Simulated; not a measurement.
## GdSi2Rh3: parallel and opposed starts: cost of one run

PBEsol with U = 6 eV on Gd f; plane-wave spin-polarised DFT, collinear, default PAW files, self-consistent single point. The cell holds 12 atoms.

This order needs a doubled cell of 12 atoms.

input.yaml reads:

```yaml
crystal:
  lattice:
    - [5.5129947586, 0.0, 0.0]
    - [-5.5129947586, 9.5487870238, 0.0]
    - [0.0, 0.0, 3.6489340221]
  atoms:
    - { symbol: Gd, position: [0.0, 0.0, 0.0], spin: 7.0 }
    - { symbol: Gd, position: [0.0, 0.5, 0.0], spin: -7.0 }
    - { symbol: Si, position: [0.66666667, 0.166666665, 0.0] }
[... 3 atom lines left out ...]
    - { symbol: Rh, position: [0.5, 0.0, 0.5] }
    - { symbol: Rh, position: [0.5, 0.5, 0.5] }
    - { symbol: Rh, position: [0.0, 0.25, 0.5] }
    - { symbol: Rh, position: [0.0, 0.75, 0.5] }
    - { symbol: Rh, position: [0.5, 0.25, 0.5] }
    - { symbol: Rh, position: [0.5, 0.75, 0.5] }
magnetization:
  spin_polarized: true
kpoints:
  mp_grid: { grid: [8, 4, 10] }
hamiltonian:
  xc: pbesol
  hubbard:
    sites: [{ species: Gd, l: f, u_eff: 6.0 }]
    projectors: ortho-atomic
scf:
  occupations: { method: fermi_dirac, width: 0.05 }
  lower_state_search: "off"
checkpoint:
  write: ground.run
  compress: false
  write_wavefunctions: false
  write_every: 100000
```

Started as:

```console
$ dft run input.yaml --threads 4 --pin off --max-ram 8192MiB --backend cpu --events-out ev --progress --plain --runs-dir out
```

The cutoff in use is 420 eV. For reference, a run of the same kind (6 atoms, 60 k-points, 51 bands, 1,831 plane waves and two spins; 12 SCF cycles) took 12 s and 0.81 GiB on the same hardware.

What time and memory should one allow on 4 threads of Arm Neoverse V2, shared host?

A cutoff of 420 eV is a sphere of radius 10.5 Å⁻¹, so a cell of 192 Å³ holds about V·G³/6π² = 3,754 plane waves. Symmetry cuts the 8×4×10 mesh from 320 to 78 points. The run has 78 k-points, 101 bands, 3,713 plane waves and two spins. Taking the work of a cycle as k-points × spins × bands × plane waves, that is 5.2 times the reference, or 62 s at the reference's 12 cycles. The run needed 14 SCF cycles, which makes it about 72 s. One copy of the wavefunctions takes 0.87 GiB at 16 bytes a coefficient, against 0.17 GiB in the reference; grids, projectors and work arrays come on top. Measured: about 77 s, with a peak of 2.6 GiB. The estimate holds within 25 %.

[Logs and program files are shortened in this print: banners, set-up blocks, solver, clock and traceback lines can be left out without a mark of their own.]

[Logs are printed without paths, hosts, clocks, repeated set-up lines and the standing remarks that a program may print on its own settings, such as how far it seeks lower states.]

[Hosts, paths, dates, database ids (printed as entryN), source tags and the programs' standing remarks are cut or masked in the printed files.]

[Where a cell is said to come from a database of computed structures, the database is the Materials Project.]
